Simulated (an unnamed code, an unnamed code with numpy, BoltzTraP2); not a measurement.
## MgO (Periclase): deformation potentials from strained cells

Aim: how do the band edges of MgO (Periclase) move and split under small strains?

Method: DFT PBEsol, scalar-relativistic, plane waves, PAW, in the unnamed code.

**What experiment says.**

“Electronic structure of alkaline earth and post-transition metal oxides” (2009, arxiv:0908.1581) quotes from earlier work for MgO, rocksalt (bulk crystal): band gap (literature experimental gap) 7.83 eV [Literature value based on experiment; other listed experimental values range from 7.7 to …].

This is a report of a sequence of runs, with most program output left out.

The database entry behind the starting cell differs from later determinations by our own check (about 0.1 % long), so it need not match the best structure at ambient conditions.

## 1. The structure

It takes space group Fm-3m (No. 225, cubic). The conventional cell has a = 4.217 Å, b = 4.217 Å, c = 4.217 Å, α = 90.00°, β = 90.00°, γ = 90.00°. Nearest to Mg lie 6 O at 2.11 Å. O has 6 Mg at 2.11 Å nearest. Farther neighbours and most contacts between anions are not listed.

## 2. Run at the given cell

The cell keeps its given size, so that the results do not carry the functional's error in volume. Symmetry or small forces leave the ions in place.

input.yaml reads:

```yaml
crystal:
  lattice:
    - [0.0, 2.1085, 2.1085]
    - [2.1085, 0.0, 2.1085]
    - [2.1085, 2.1085, 0.0]
  atoms:
    - { symbol: Mg, position: [0.0, 0.0, 0.0] }
    - { symbol: O, position: [0.5, 0.5, 0.5] }
kpoints:
  mp_grid: { grid: [10, 10, 10] }
hamiltonian:
  xc: pbesol
scf:
  occupations: { method: gaussian, width: 0.02 }
output:
  forces: true
  stress: true
  eigenvalues: true
  populations: true
```

Launch:

```
$ dft run input.yaml --threads 4 --pin off --max-ram 9216MiB --backend cpu --events-out ev --progress --plain --runs-dir out
```

Run time: 0.38 s. Hardware: 4 threads of Arm Neoverse V2, shared host; peak memory 0.26 GiB; 1 s of CPU time.

Numbers from this step:

* free energy: -2475.8714 eV
* pressure: -0.3211 GPa
* energy per atom: -1237.9357 eV
* volume per atom: 9.374 Å³
* VBM k: 0, 0, 0
* CBM k: 0, 0, 0
* gap on the ground-state mesh: 4.600 eV
* direct gap on the ground-state mesh: 4.600 eV

At this level the gap is 4.60 eV on the k-mesh of the self-consistent run, which can miss the band edges.

## 3. Effective masses

The curvature is taken from levels at small steps around each extremum, in 13 directions and at two step lengths.

input.yaml, the sections that differ from step 2:

```yaml
scf:
  occupations: { method: gaussian, width: 0.01 }
  n_extra_bands: 8
output:
  eigenvalues: true
  eigenstates:
    kpoints:
      - [0.0, 0.0, 0.0]
      - [0.0, 0.002684626, 0.002684626]
      - [0.002684626, 0.0, 0.002684626]
      - [0.002684626, 0.002684626, 0.0]
      - [0.001898317, 0.001898317, 0.003796634]
      - [-0.001898317, 0.001898317, 0.0]
      - [0.001898317, 0.003796634, 0.001898317]
      - [-0.001898317, 0.0, 0.001898317]
      [... 98 more points cut here ...]
checkpoint:
  read: start.run
  write: ck
  compress: false
  write_wavefunctions: false
  write_every: 100000
# crystal, kpoints, hamiltonian: as in step 2
```

The job ended after 0.62 s (4 threads; peak memory 0.24 GiB; 1.8 s of CPU time).

Numbers from this step:

* gap: 4.600 eV
* least direct gap at the extrema: 4.600 eV

Principal masses from central differences at 0.008 and 0.03 1/Å; none where several bands meet, where no mass tensor could be fitted or where the gap at the point is too small for a parabola. Band extrema:

```csv
band,point,k1,k2,k3,valleys in the zone,degeneracy,E - E_VBM (eV),direct gap there (eV),m1 (m_e),m2 (m_e),m3 (m_e),DOS mass of one valley (m_e),conductivity mass (m_e),non-parabolicity (1/eV)
conduction,Γ,0,0,0,1,1,4.6,4.6,0.34,0.34,0.34,0.34,0.34,-
valence,Γ,0,0,0,1,3,0,4.6,-,-,-,-,-,-
```

The refined gap is 4.600 eV, within a few meV of the value on the ground-state mesh. The valence top is threefold here, which spin–orbit coupling would split.

## 4. Strained cell: uniform, +0.5 %

Uniform scaling of the cell gives the volume potentials and the stiffness against it.

The cell differs from the one that the last finished run ended in (a 2.982 → 2.997 Å, b 2.982 → 2.997 Å, c 2.982 → 2.997 Å).

input.yaml reads:

```yaml
crystal:
  lattice:
    - [0.0, 2.1190425, 2.1190425]
    - [2.1190425, 0.0, 2.1190425]
    - [2.1190425, 2.1190425, 0.0]
  atoms:
    - { symbol: Mg, position: [0.0, 0.0, 0.0] }
    - { symbol: O, position: [0.5, 0.5, 0.5] }
kpoints:
  mp_grid: { grid: [8, 8, 8] }
hamiltonian:
  xc: pbesol
scf:
  occupations: { method: gaussian, width: 0.01 }
  n_extra_bands: 8
output:
  forces: true
  stress: true
  eigenvalues: true
  eigenstates: { kpoints: [[0.0, 0.0, 0.0], [0.0, 0.0, 0.0]] }
  write_potential: true
  volumetric_format: npy
```

The job ended after 0.4 s (4 threads; peak memory 0.25 GiB).

From the run's Fermi level; bands 1 to 8 are filled. Levels at the listed points:

```csv
k1,k2,k3,band 6 (eV),band 7 (eV),band 8 (eV),band 9 (eV),band 10 (eV),band 11 (eV)
0,0,0,-2.229,-2.229,-2.229,2.229,13.34,13.34
0,0,0,-2.229,-2.229,-2.229,2.229,13.34,13.34
```

The pressure is -2.59 GPa.

The run ends at a pressure of -2.59 GPa.

## 5. Strained cell: uniform, -0.5 %

The opposite sign, so that central differences cancel the even orders.

The cell differs from the one that the last finished run ended in (a 2.997 → 2.967 Å, b 2.997 → 2.967 Å, c 2.997 → 2.967 Å).

input.yaml, as its differences from that of step 4:

```diff
@@ -2,5 +2,5 @@
   lattice:
-    - [0.0, 2.1190425, 2.1190425]
-    - [2.1190425, 0.0, 2.1190425]
-    - [2.1190425, 2.1190425, 0.0]
+    - [0.0, 2.0979575, 2.0979575]
+    - [2.0979575, 0.0, 2.0979575]
+    - [2.0979575, 2.0979575, 0.0]
   atoms:
```

It took 0.38 s on 4 threads; peak memory 0.25 GiB; 0.92 s of CPU time.

From the run's Fermi level; bands 1 to 8 are filled. Levels at the listed points:

| k1 | k2 | k3 | band 6 (eV) | band 7 (eV) | band 8 (eV) | band 9 (eV) | band 10 (eV) | band 11 (eV) |
| --- | --- | --- | --- | --- | --- | --- | --- | --- |
| 0 | 0 | 0 | -2.373 | -2.373 | -2.373 | 2.373 | 13.37 | 13.37 |
| 0 | 0 | 0 | -2.373 | -2.373 | -2.373 | 2.373 | 13.37 | 13.37 |

The pressure is 2.10 GPa.

The run ends at a pressure of 2.10 GPa.

## 6. Strained cell: along z, +0.5 %

A stretch along z lowers the symmetry: it can split degenerate edges and shift valleys on the z axis against those on x and y.

The cell differs from the one that the last finished run ended in (a 2.967 → 2.989 Å, b 2.967 → 2.989 Å, c 2.967 → 2.982 Å).

input.yaml, as its differences from that of step 5:

```diff
@@ -2,5 +2,5 @@
   lattice:
-    - [0.0, 2.0979575, 2.0979575]
-    - [2.0979575, 0.0, 2.0979575]
-    - [2.0979575, 2.0979575, 0.0]
+    - [0.0, 2.1085, 2.1190425]
+    - [2.1085, 0.0, 2.1190425]
+    - [2.1085, 2.1085, 0.0]
   atoms:
```

It took 0.49 s on 4 threads; peak memory 0.26 GiB; 1.4 s of CPU time.

From the run's Fermi level; bands 1 to 8 are filled. Levels at the listed points:

```
k1  k2  k3  band 6 (eV)  band 7 (eV)  band 8 (eV)  band 9 (eV)  band 10 (eV)  band 11 (eV)
 0   0   0       -2.283       -2.283       -2.273        2.273         13.31         13.37
 0   0   0       -2.283       -2.283       -2.273        2.273         13.31         13.37
```

The run ends at a pressure of -1.09 GPa.

## 7. Strained cell: along z, -0.5 %

The cell differs from the one that the last finished run ended in (a 2.989 → 2.974 Å, b 2.989 → 2.974 Å, γ 59.8 → 60.2°).

input.yaml, as its differences from that of step 6:

```diff
@@ -2,4 +2,4 @@
   lattice:
-    - [0.0, 2.1085, 2.1190425]
-    - [2.1085, 0.0, 2.1190425]
+    - [0.0, 2.1085, 2.0979575]
+    - [2.1085, 0.0, 2.0979575]
     - [2.1085, 2.1085, 0.0]
```

Elapsed: 0.49 s, on 4 threads; peak memory 0.26 GiB; 1.3 s of CPU time.

From the run's Fermi level; bands 1 to 8 are filled. Levels at the listed points:

```csv
k1,k2,k3,band 6 (eV),band 7 (eV),band 8 (eV),band 9 (eV),band 10 (eV),band 11 (eV)
0,0,0,-2.333,-2.322,-2.322,2.322,13.34,13.34
0,0,0,-2.333,-2.322,-2.322,2.322,13.34,13.34
```

The run ends at a pressure of 0.47 GPa.

## 8. Strained cell: shear along [111], +0.5 %

A shear along [111] gives the trigonal potential and C44.

The cell differs from the one that the last finished run ended in (a 2.974 → 2.997 Å, b 2.974 → 2.997 Å, c 2.982 → 2.997 Å, α 59.9 → 59.3°, β 59.9 → 59.3°, γ 60.2 → 59.3°).

input.yaml, as its differences from that of step 7:

```diff
@@ -2,5 +2,5 @@
   lattice:
-    - [0.0, 2.1085, 2.0979575]
-    - [2.1085, 0.0, 2.0979575]
-    - [2.1085, 2.1085, 0.0]
+    - [0.021085, 2.1190425, 2.1190425]
+    - [2.1190425, 0.021085, 2.1190425]
+    - [2.1190425, 2.1190425, 0.021085]
   atoms:
```

Run time: 0.54 s. Hardware: 4 threads; peak memory 0.26 GiB.

From the run's Fermi level; bands 1 to 8 are filled. Levels at the listed points:

| k1 | k2 | k3 | band 6 (eV) | band 7 (eV) | band 8 (eV) | band 9 (eV) | band 10 (eV) | band 11 (eV) |
| --- | --- | --- | --- | --- | --- | --- | --- | --- |
| 0 | 0 | 0 | -2.393 | -2.279 | -2.279 | 2.279 | 13.05 | 13.48 |
| 0 | 0 | 0 | -2.393 | -2.279 | -2.279 | 2.279 | 13.05 | 13.48 |

The run ends at a pressure of -0.31 GPa.

## 9. Strained cell: shear along [111], -0.5 %

The cell differs from the one that the last finished run ended in (a 2.997 → 2.967 Å, b 2.997 → 2.967 Å, c 2.997 → 2.967 Å, α 59.3 → 60.7°, β 59.3 → 60.7°, γ 59.3 → 60.7°).

input.yaml, the sections that differ from step 8:

```yaml
crystal:
  lattice:
    - [-0.021085, 2.0979575, 2.0979575]
    - [2.0979575, -0.021085, 2.0979575]
    - [2.0979575, 2.0979575, -0.021085]
  atoms:
    - { symbol: Mg, position: [0.0, 0.0, 0.0] }
    - { symbol: O, position: [0.5, 0.5, 0.5] }
# kpoints, hamiltonian, scf, output: as in step 8
```

Elapsed: 0.52 s, on 4 threads; peak memory 0.26 GiB; 1.5 s of CPU time.

From the run's Fermi level; bands 1 to 8 are filled. Levels at the listed points:

```csv
k1,k2,k3,band 6 (eV),band 7 (eV),band 8 (eV),band 9 (eV),band 10 (eV),band 11 (eV)
0,0,0,-2.372,-2.372,-2.262,2.262,13.17,13.17
0,0,0,-2.372,-2.372,-2.262,2.262,13.17,13.17
```

The run ends at a pressure of -0.31 GPa.

## 10. Deformation potentials

Levels of different cells share no zero. Differences between bands need none; single edges are taken against the potential at the nuclei and a deep semicore band.

This step: DFT PBEsol, scalar-relativistic, plane waves, PAW (unnamed code with numpy post-processing).

Numbers from this step:

| Property | Result |
| --- | --- |
| bulk modulus | 156.1 GPa |
| conduction volume potential | -6.088 eV, from the deepest semicore band |
| valence volume potential | 3.494 eV, from the deepest semicore band |
| C11 | 289.7 GPa |
| C12 | 89 GPa |
| C44 | 144 GPa |
| shear deformation potential b | 0.73 eV (Bir-Pikus, valence band at Γ) |
| shear deformation potential d | -4.314 eV (Bir-Pikus, valence band at Γ) |
| effective acoustic potentials | 6.09, 6.12 eV, electrons and holes, as the scattering model takes them: the volume part, with a shear part where a uniaxial potential or b and d were obtained; below cubic symmetry the r.m.s. over the strain directions that were run, each counted once |
| volume deformation potential of the gap | -9.581 eV, dE_gap/dlnV |
| pressure coefficient of the gap | 61.4 meV/GPa |

Central differences at +-0.005; hydro per unit volume strain; trig: xy = yz = xz; mean over a degenerate set; potential at the nuclei: smooth potential under a Gaussian of 0.2 Å, mean over atoms; neither reference gives absolute potentials. Deformation, by row:

```
strain        band  point  kx (Å⁻¹)  ky (Å⁻¹)  kz (Å⁻¹)  dE/d(strain), from the electrostatic potential at the nuclei (eV)  the same from the deepest semicore band (eV)  lowest branch less the mean (eV)  highest branch less the mean (eV)
 hydro  conduction      Γ         0         0         0                                                             -7.936                                        -6.088                                 -                                  -
 hydro     valence      Γ         0         0         0                                                              1.645                                         3.494                                 0                                  0
    zz  conduction      Γ         0         0         0                                                             -7.941                                        -6.086                                 -                                  -
    zz     valence      Γ         0         0         0                                                              1.639                                         3.495                             -0.73                              1.459
  trig  conduction      Γ         0         0         0                                                             -0.017                                        -0.019                                 -                                  -
  trig     valence      Γ         0         0         0                                                              0.005                                         0.004                            -14.95                              7.473
```

One per cent more volume, by uniform scaling, moves the gap of 4.60 eV by -96 meV.

## 11. What came out

```yaml
bulk_modulus: 156.1 GPa
conduction_volume_potential: -6.088 eV, from the deepest semicore band
valence_volume_potential: 3.494 eV, from the deepest semicore band
c11: 289.7 GPa
c12: 89 GPa
c44: 144 GPa
shear_deformation_potential_b: 0.73 eV (Bir-Pikus, valence band at Γ)
shear_deformation_potential_d: -4.314 eV (Bir-Pikus, valence band at Γ)
effective_acoustic_potentials: 6.09, 6.12 eV, electrons and holes, as the scattering model takes them: the volume part, with a shear part where a uniaxial potential or b and d were obtained; below cubic symmetry the r.m.s. over the strain directions that were run, each counted once
volume_deformation_potential_of_the_gap: -9.581 eV, dE_gap/dlnV
pressure_coefficient_of_the_gap: 61.4 meV/GPa
```

**Reading.** The gap changes by -9.58 eV per unit of uniform volume strain, and by 61 meV per GPa of hydrostatic pressure. Uniform shrinking of the cell opens the gap. Differences between bands need no reference. Shifts of a single edge depend on the reference, and neither one used here is absolute. Without spin–orbit coupling the valence top is threefold; the coupling would split off one band and change the heavy-hole masses. Heavy hole masses rest on level differences of a few meV, which the changing plane-wave count disturbs at this cutoff; they can be off by a quarter.

Computed beside measured:

| quantity | measured | PBEsol |
| --- | --- | --- |
| band gap (least gap) (eV) | 7.83 | 4.60 (-3.23 eV) |

Measured values from arxiv:0908.1581 (2009).

How well it matches: The band gap is off by -3.23 eV: a clear miss. Local and semilocal functionals usually give gaps below the measured ones. Zero-point and thermal motion shift the measured gap. No cell relaxation is part of this session.

[Launcher and loader lines and one remark on files are left out of these logs.]

[Logs are printed without paths, hosts, clocks, repeated set-up lines and the standing remarks that a program may print on its own settings, such as how far it seeks lower states.]

[Hosts, paths, dates, database ids (printed as entryN), source tags and the programs' standing remarks are cut or masked in the printed files.]
